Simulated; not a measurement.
# Charge state 0 of V_F in KPF6 (R-3), part 2 of 2

How does the lattice of KPF6 (R-3) respond to V_F at charge 0, and which states lie at the filling edge? The model is a cell of 64 host atoms with 1 F taken out.

Plane-wave PAW DFT, PBEsol; relaxation and single points of a defect supercell.

So far: The structure; Relaxation, PBEsol.

**3. Levels and charges at this geometry**

Level of this step: plane-wave PAW DFT, PBEsol; single point of a neutral defect supercell on the structure relaxed with PBEsol.

This run also reports how far each state near the gap is spread, and the spin density at the nuclei.

q0_M1.point/input.yaml reads:

```yaml
crystal:
  checkpoint: "../q0_M1.relax_smeared.run"
  host: checkpoint
basis:
  ecutwfc: 420
  xc_grid: 2
hamiltonian:
  xc: pbesol
kpoints:
  mp_grid: { grid: [1, 1, 1] }
magnetization:
  spin_polarized: true
  initial_magnetization: 1
  spin_locking: { lock_magnetization: hard }
scf:
  occupations: { method: fermi_dirac, width: 0.01 }
  max_iter: 80
output:
  forces: true
  eigenvalues: true
  charged_corrections:
    epsilon: [1.88, 1.88, 1.92]
    static_epsilon: [7.64, 7.64, 5.17]
    defect_position: [0.624498, 0.462515, 0.61342]
  eigenstates: { localisation: true }
  populations: true
  efg: {}
  band_densities: [{ bands: [v1, v1] }, { bands: [c1, c1] }]
  write_density: true
  write_potential: true
  volumetric_format: npy
checkpoint:
  read: "../q0_M1.relax_smeared.run"
  write: "../q0_M1.point.run"
  compress: false
  write_wavefunctions: false
  write_every: 100000
```

Launch:

```sh
$ dft run input.yaml --threads 4 --pin off --max-ram 7536MiB --backend cpu --events-out ev --progress --plain --runs-dir out
```

Numbers of over 12 decimals in the logs are rounded to 6 here.

The program printed:

```text
[...]
crystal.checkpoint: the structure is that of <dir>, a `relax` run, at its step 18: its result, under pbesol at a charge of 0 e; 63 atoms read, 0 with a starting moment; crystal.structure_sha256 for this input is
[...]
Crystal: 63 atoms, lattice volume = 872.245 Å³
Basis set: ecut = 420 eV, 17013 PW (Γ), exchange–correlation on 144×144×144 points (8 copies of the dense FFT grid, shifted against one another)
Bands: 284, of which v1, the nominal top of the filled ones, is band 221 counted from 1 (220 counted from 0)
Symmetry: 1 space group operations
[...]
k-points: 1
[...]
Starting moments: Σ|m| = 1 μB on 63 of 63 sites; this step starts from the density that it was given
[...]
SCF iter   1: F=—  HF=-55714.699671 eV  |F-HF|=—  |Δ(HF+E_count)|=         —  Δρ=9.72e-7 (↑9.68e-7 ↓9.72e-7)  dr2=1.60e-8  dr2_m=1.72e-10  M=1.000 μB ∫|m|=1.034 μB  β_m=0.30  ethr=1.15e-11  ⟨swp⟩=5.5  Hψ=1394  notcnv=0
[...]
SCF iter   2: F=-55714.699671 eV  HF=-55714.699671 eV  |F-HF|=4.39e-9  |Δ(HF+E_count)|=   2.73e-9  Δρ=6.86e-7 (↑6.67e-7 ↓6.86e-7)  dr2=9.03e-9  dr2_m=1.03e-10  M=1.000 μB ∫|m|=1.034 μB  ethr=3.63e-12  ⟨swp⟩=7.5  Hψ=2619  notcnv=0
SCF 1 converged in 2 iterations: F = -55714.699671 eV  dr2 = 9.03e-9
[...]
SCF converged after 2 iterations
Magnetization: 1.0000 μB (221.0000 up, 220.0000 down)
Absolute magnetization: 1.0410 μB (∫|ρ↑−ρ↓|, with the PAW one-centre terms)
[...]
Per-site moments (μB) at R_I (Å): [(0.000557273, 1.164680), (1.9965117140038523e-5, 0.669544), (1.001292749798548e-5, 0.672054), [... 60 left out ...]
Free energy (F): -55714.699671 eV
[...]
Internal energy: -55714.699671 eV  (E = F + TS)
E sigma→0 (E₀):  -55714.699671 eV
Fermi energy:    5.030872 (↑ 5.984057, ↓ 3.138494) eV
[...]
--- Forces (eV/Å), atoms counted from 1 ---
  atom   1  K      0.00003804    -0.00040442    -0.00085345
  atom   2  P      0.00072500    -0.00208801     0.00177902
  [... 11 atoms left out ...]
  atom  14  F     -0.00007503     0.00031256     0.00053106
  [... 17 atoms left out ...]
  atom  32  F      0.00019403     0.00113097    -0.00045438
  [... 4 atoms left out ...]
  atom  37  F     -0.00024230     0.00021470    -0.00005165
  [... 3 atoms left out ...]
  atom  41  K      0.00035239    -0.00007845     0.00022753
  [... 2 atoms left out ...]
  atom  44  F     -0.00074168    -0.00121610     0.00119060
  atom  45  F     -0.00024963     0.00144423     0.00036727
  [... 5 atoms left out ...]
  atom  51  F     -0.00064769    -0.00046602    -0.00004141
  [... 4 atoms left out ...]
  atom  56  K      0.00001193    -0.00004196    -0.00056680
  atom  57  P      0.00139176    -0.00110449     0.00023097
  [... 4 atoms left out ...]
  atom  62  F     -0.00048762     0.00000593    -0.00088225
  [... 1 atom left out ...]
  max |Σ_I F_I| component: 5.30e-5 eV/Å
--- PAW observables at the nuclei: V_zz in 10²¹ V/m², potentials from the cell's mean, atoms counted from 1 ---
  [... 26 lines on atoms farther from the defect left out ...]
  atom  14  F  V_zz =   +16.685347   η = 0.1482   by run symmetry: allowed
            electrostatic potential = -733.716687 V   contact ρ = 3110.885577 e/Å³   contact ρ_s (e/Å³): all electrons +0.813111, valence +1.018967
  [... 34 lines on atoms farther from the defect left out ...]
  atom  32  F  V_zz =   +16.629838   η = 0.1694   by run symmetry: allowed
[...]
atom  37  F  V_zz =   +16.684789   η = 0.1485   by run symmetry: allowed
[...]
atom  41  K  V_zz =    +0.439761   η = 0.3776   by run symmetry: allowed
[...]
atom  44  F  V_zz =   +18.822730   η = 0.0738   by run symmetry: allowed
[...]
atom  45  F  V_zz =   +18.821882   η = 0.0738   by run symmetry: allowed
[...]
atom  51  F  V_zz =   +16.629444   η = 0.1692   by run symmetry: allowed
[...]
atom  56  K  V_zz =    +0.626338   η = 0.2883   by run symmetry: allowed
[...]
atom  57  P  V_zz =    -5.440706   η = 0.0196   by run symmetry: allowed
[...]
atom  62  F  V_zz =   +18.874820   η = 0.0924   by run symmetry: allowed
[...]
--- Band table (eV) ---
[...]
--- Löwdin populations: 63 sites ---
  site symbol       q [e]    m [muB]
     0      K      8.1675     0.0103
     1      P      2.5994     0.0002
  [... 11 atoms left out ...]
    13      F      7.4667     0.0725
  [... 17 atoms left out ...]
    31      F      7.4643     0.0748
  [... 4 atoms left out ...]
    36      F      7.4667     0.0725
  [... 3 atoms left out ...]
    40      K      8.1598     0.0055
  [... 2 atoms left out ...]
    43      F      7.4644     0.0004
    44      F      7.4644     0.0004
  [... 5 atoms left out ...]
    50      F      7.4644     0.0748
  [... 4 atoms left out ...]
    55      K      8.1677     0.0111
    56      P      3.0809     0.6102
  [... 4 atoms left out ...]
    61      F      7.4612     0.0002
  [... 1 atom left out ...]
  spilling = 0.008583 (of n_electrons = 441.000000)
--- Band densities, each state counted as filled ---
  window                                       electrons  max residual (eV)  cut levels
  bands: [v1, v1]                    1.000000 + 1.000000             2.9e-5           0
  bands: [c1, c1]                    1.000000 + 1.000000             1.7e-5           0
```

The job ended after 19 s (4 threads of Intel Xeon Platinum 8259CL at 2.50GHz (Skylake/Cascade Lake), shared host; peak memory 1.6 GiB).

From eigenstates.tsv, first k-point; energies on the run's zero. The participation number counts the atoms that a state is spread over, of 63; bands count from 0.

| spin | band | energy (eV) | occupation | participation | largest share on | share |
| --- | --- | --- | --- | --- | --- | --- |
| down | 214 | 0.120 | 1.00 | 32.6 | F11 | 0.05 |
| down | 215 | 0.137 | 1.00 | 25.6 | F40 | 0.08 |
| down | 216 | 0.226 | 1.00 | 25.4 | F13 | 0.06 |
| down | 217 | 0.228 | 1.00 | 24.9 | F59 | 0.05 |
| down | 218 | 0.280 | 1.00 | 10.7 | F32 | 0.15 |
| down | 219 | 0.400 | 1.00 | 39.8 | F32 | 0.05 |
| down | 220 | 5.877 | 0.00 | 4.1 | P57 | 0.44 |
| down | 221 | 7.853 | 0.00 | 59.6 | P57 | 0.03 |
| down | 222 | 9.271 | 0.00 | 28.9 | P18 | 0.09 |
| down | 223 | 9.301 | 0.00 | 27.2 | P49 | 0.08 |
| down | 224 | 9.407 | 0.00 | 19.0 | P2 | 0.16 |
| up | 215 | 0.128 | 1.00 | 31.9 | F40 | 0.05 |
| up | 216 | 0.223 | 1.00 | 23.7 | F13 | 0.06 |
| up | 217 | 0.228 | 1.00 | 24.9 | F63 | 0.05 |
| up | 218 | 0.230 | 1.00 | 25.6 | F32 | 0.08 |
| up | 219 | 0.388 | 1.00 | 45.3 | F40 | 0.03 |
| up | 220 | 4.185 | 1.00 | 3.6 | P57 | 0.47 |
| up | 221 | 7.783 | 0.00 | 60.4 | P18 | 0.02 |
| up | 222 | 9.261 | 0.00 | 31.5 | P18 | 0.09 |
| up | 223 | 9.299 | 0.00 | 27.2 | P49 | 0.08 |
| up | 224 | 9.394 | 0.00 | 20.3 | P2 | 0.15 |
| up | 225 | 9.509 | 0.00 | 38.4 | P42 | 0.09 |

Under PBEsol at the zone centre alone, the highest filled state is spin up, spread over 4 of 63 atoms, and the lowest empty one, 1.69 eV above it, is spin down, spread over 4 of 63 atoms.

Valence electrons by atom (Löwdin), nearest atoms first, with the excess over far atoms of the same element, which can also hold differences between inequivalent host sites (the log counts sites from 0):

| atom | distance from the centre (Å) | electrons | excess |
| --- | --- | --- | --- |
| P57 | 1.65 | 3.081 | 0.482 |
| F51 | 2.19 | 7.464 | 0.004 |
| F32 | 2.27 | 7.464 | 0.004 |
| F37 | 2.40 | 7.467 | 0.007 |
| F14 | 2.48 | 7.467 | 0.007 |
| F45 | 2.70 | 7.464 | 0.004 |
| F44 | 2.84 | 7.464 | 0.004 |
| K56 | 2.94 | 8.168 | 0.006 |

The largest moments in the atoms' spheres: P57 0.14, F32 0.08, F51 0.08, F37 0.08, F14 0.08, F23 0.00 μB.

Isotropic hyperfine couplings from the contact spin densities (Fermi contact term with core polarisation, no dipolar part), the largest:

| atom | isotope | distance from the centre (Å) | contact spin density (e/Å³) | A (MHz) |
| --- | --- | --- | --- | --- |
| P57 | 31P | 1.65 | 14.6 | 3930.3 |
| F32 | 19F | 2.27 | 0.843 | 525.6 |
| F51 | 19F | 2.19 | 0.843 | 525.5 |
| F37 | 19F | 2.40 | 0.813 | 507.0 |
| F14 | 19F | 2.48 | 0.813 | 507.0 |
| F23 | 19F | 3.25 | 0.0536 | 33.4 |
| F44 | 19F | 2.84 | 0.0286 | 17.8 |
| F45 | 19F | 2.70 | 0.0285 | 17.8 |
| F52 | 19F | 5.01 | 0.0129 | 8.0 |
| F30 | 19F | 5.04 | 0.0129 | 8.0 |

Spin density in the ac plane at fractional y = 0.463, through the centre, with atoms of F and P within 0.45 Å of it.

Values in e/Å³, 13 rows by 16 columns, each cell a mean:
```
0.00 0.00 0.00 0.00 0.00 0.00 0.00 0.00 0.00 0.00 0.00 0.00 0.00 0.00 0.00 0.00
0.00 0.00 0.00 0.00 0.00 0.00 0.00 0.00 0.00 0.00 0.00 0.00 0.00 0.00 0.00 0.00
0.00 0.00 0.00 0.00 0.00 0.00 0.00 0.00 0.00 0.00 0.00 0.00 0.00 0.00 0.00 0.00
0.00 0.00 0.00 0.00 0.00 0.00 0.00 0.00 0.00 0.01 0.00 0.00 0.00 0.00 0.00 0.00
0.00 0.00 0.00 0.00 0.00 0.00 0.00 0.01 0.05 0.06 0.02 0.01 0.00 0.00 0.00 0.00
0.00 0.00 0.00 0.00 0.00 0.00 0.00 0.06 0.34 0.25 0.05 0.01 0.00 0.00 0.00 0.00
0.00 0.00 0.00 0.00 0.00 0.00 0.00 0.02 0.18 0.15 0.02 0.00 0.00 0.00 0.00 0.00
0.00 0.00 0.00 0.00 0.00 0.00 0.00 0.00 0.00 0.00 0.00 0.00 0.00 0.00 0.00 0.00
0.00 0.00 0.00 0.00 0.00 0.00 0.00 0.00 0.00 0.00 0.00 0.00 0.00 0.00 0.00 0.00
0.00 0.00 0.00 0.00 0.00 0.00 0.00 0.00 0.00 0.00 0.00 0.00 0.00 0.00 0.00 0.00
0.00 0.00 0.00 0.00 0.00 0.00 0.00 0.00 0.00 0.00 0.00 0.00 0.00 0.00 0.00 0.00
0.00 0.00 0.00 0.00 0.00 0.00 0.00 0.00 0.00 0.00 0.00 0.00 0.00 0.00 0.00 0.00
0.00 0.00 0.00 0.00 0.00 0.00 0.00 0.00 0.00 0.00 0.00 0.00 0.00 0.00 0.00 0.00
```
Columns run along a (9.7 Å), rows up along c (9.7 Å). Atoms in or near the plane, at fractional coordinates: F at (0.12, 0.12), F at (0.11, 0.63), P at (0.00, 0.00), P at (0.99, 0.50), F at (0.63, 0.11), P at (0.50, 0.99), P at (0.50, 0.50).

Electrostatic potential energy in the ac plane at fractional y = 0.463, through the centre, with atoms of F and P within 0.45 Å of it. With pseudopotentials it is smooth inside the atoms' cores, unlike the true potential.

Ten even steps from '0' (-46 eV) to '9' (9 eV), each cell a mean:
```
026899999985000489999999730
468999999987424689999998764
889999999878776799999996688
999999999889998899999997899
999999999999999999999999999
999999999999999999999999999
999999999999999999999999999
985369999999999999999999999
951039999999999999999999999
741159999999878899999999887
245799999987533689999997652
027999999985000489999998620
037999999985000589999998620
478999999986435799999998754
889999999988877899999998888
999999999999999999999998999
999999999999999999999999999
999999999999999999999999999
999999999999999999999999999
997458999999999976899999999
972017999999999721499999999
761038999999887400499999987
135689999987533534899999762
016899999986100379999999730
```
Columns run along a (9.7 Å; values clipped at the 3rd and 97th percentile), rows up along c (9.7 Å). Atoms in or near the plane, at fractional coordinates: F at (0.12, 0.12), F at (0.11, 0.63), P at (0.00, 0.00), P at (0.99, 0.50), F at (0.63, 0.11), P at (0.50, 0.99), P at (0.50, 0.50).

Valence density in the ac plane at fractional y = 0.463, through the centre, with atoms of F and P within 0.45 Å of it. It is the smooth field of the valence electrons, not physical close to the nuclei.

Ten steps, logarithmic in the rise over the least value, from '_' (0 e/Å³) to '@' (11 e/Å³), each cell a mean:
```
--==--::..______..::--==------==::..________..::--==--
======::..______..::------==++==--..______..::========
--==--::______..::======--==++++==::______::==++++==--
::::::..______..::====--::--====--..______::==++==--::
....____________..::::......::::..________..::--::..__
______________________________________________..______
__..::--::..__________________________________________
..==####**--..________________________________________
--**@@@@##--..______............____________....::::..
==**%%@@**--____..::----::----::..________..::====----
==++++++--..____..--==========--::..______..--++++====
--==--::..______..--======--====::..______..--======--
====--..________..::--==----==--::..________::----==--
====--::________..::------======::..______..::------==
====--..________..--------======::..______..--====----
::::..__________..----::::------::________..--====::::
..______________................__________..::::::..__
______________________________________________________
__..::--::..____________________..::..________________
..::++##**==..______________..::++++==::______________
::==%%@@@@++::______........::++%%@@##--..____........
--++%%@@%%==..____..::--::::==**@@@@##--..__..::------
--==++++==::______::--====--==++####==::____..--======
::----::..______..::--====----====--..______..--====--
```
Columns run along a (9.7 Å), rows up along c (9.7 Å). Atoms in or near the plane, at fractional coordinates: F at (0.12, 0.12), F at (0.11, 0.63), P at (0.00, 0.00), P at (0.99, 0.50), F at (0.63, 0.11), P at (0.50, 0.99), P at (0.50, 0.50).

From the caveats of place-levels on the PBEsol run of this state at the zone centre alone, each cut to its opening words:

- charge 0 (1 μB): its only k-point is the zone centre, where a defect's energies can be off by tenths of an eV or more
- charge 0 (1 μB): flagged: stability check not made

**4. Summary of results**

```
charge                                                                 : 0
total moment                                                           : 1.00 μB, locked in the input
energy gained in the first finished relaxation of this state as set up : 1.29 eV, from the randomly displaced start
largest displacement from the ideal sites                              : 0.25 Å
atoms nearest to the centre                                            : P 1.65, F 2.19, F 2.27, F 2.40, F 2.48, F 2.70 Å
highest filled state at the first k-point                              : spin up, spread over 4 of 63 atoms
lowest empty state at the first k-point                                : 1.69 eV above it, spin down, spread over 4 of 63 atoms
largest contact hyperfine coupling                                     : 3930 MHz (31P, P57)
```

At charge 0 the cell relaxes by 1.29 eV from its start (a figure that depends in part on that start) in its first finished relaxation; after the last one (PBEsol) atoms stand up to 0.25 Å from the ideal sites; at the first k-point the highest filled state is spread over 4 of 63 atoms and the lowest empty one lies 1.69 eV above it. place-levels (PBEsol) holds charge 0 at 1 μB. The energy fell by 1.287 eV from the randomly displaced start; against the sites as typed, F45 ends farthest off, by 0.25 Å, once the mean shift is taken out. What this leaves open: sampling at the zone centre alone can move energies of charged and open-shell states by tenths of an eV or more in cells of this size; PBEsol makes the gap too small and tends to spread out bound carriers.

[Logs are printed without paths, hosts, clocks, repeated set-up lines and the standing remarks that a program may print on its own settings, such as how far it seeks lower states.]

[Hosts, paths, dates, database ids (printed as entryN), source tags and the programs' standing remarks are cut or masked in the printed files.]

[A defect's name tells the site on which it was built; relaxed atoms can leave that site.]

[For some hosts the program warned that the k-mesh of the response run may be too coarse for force constants and the static dielectric constant; such warnings are not shown here.]
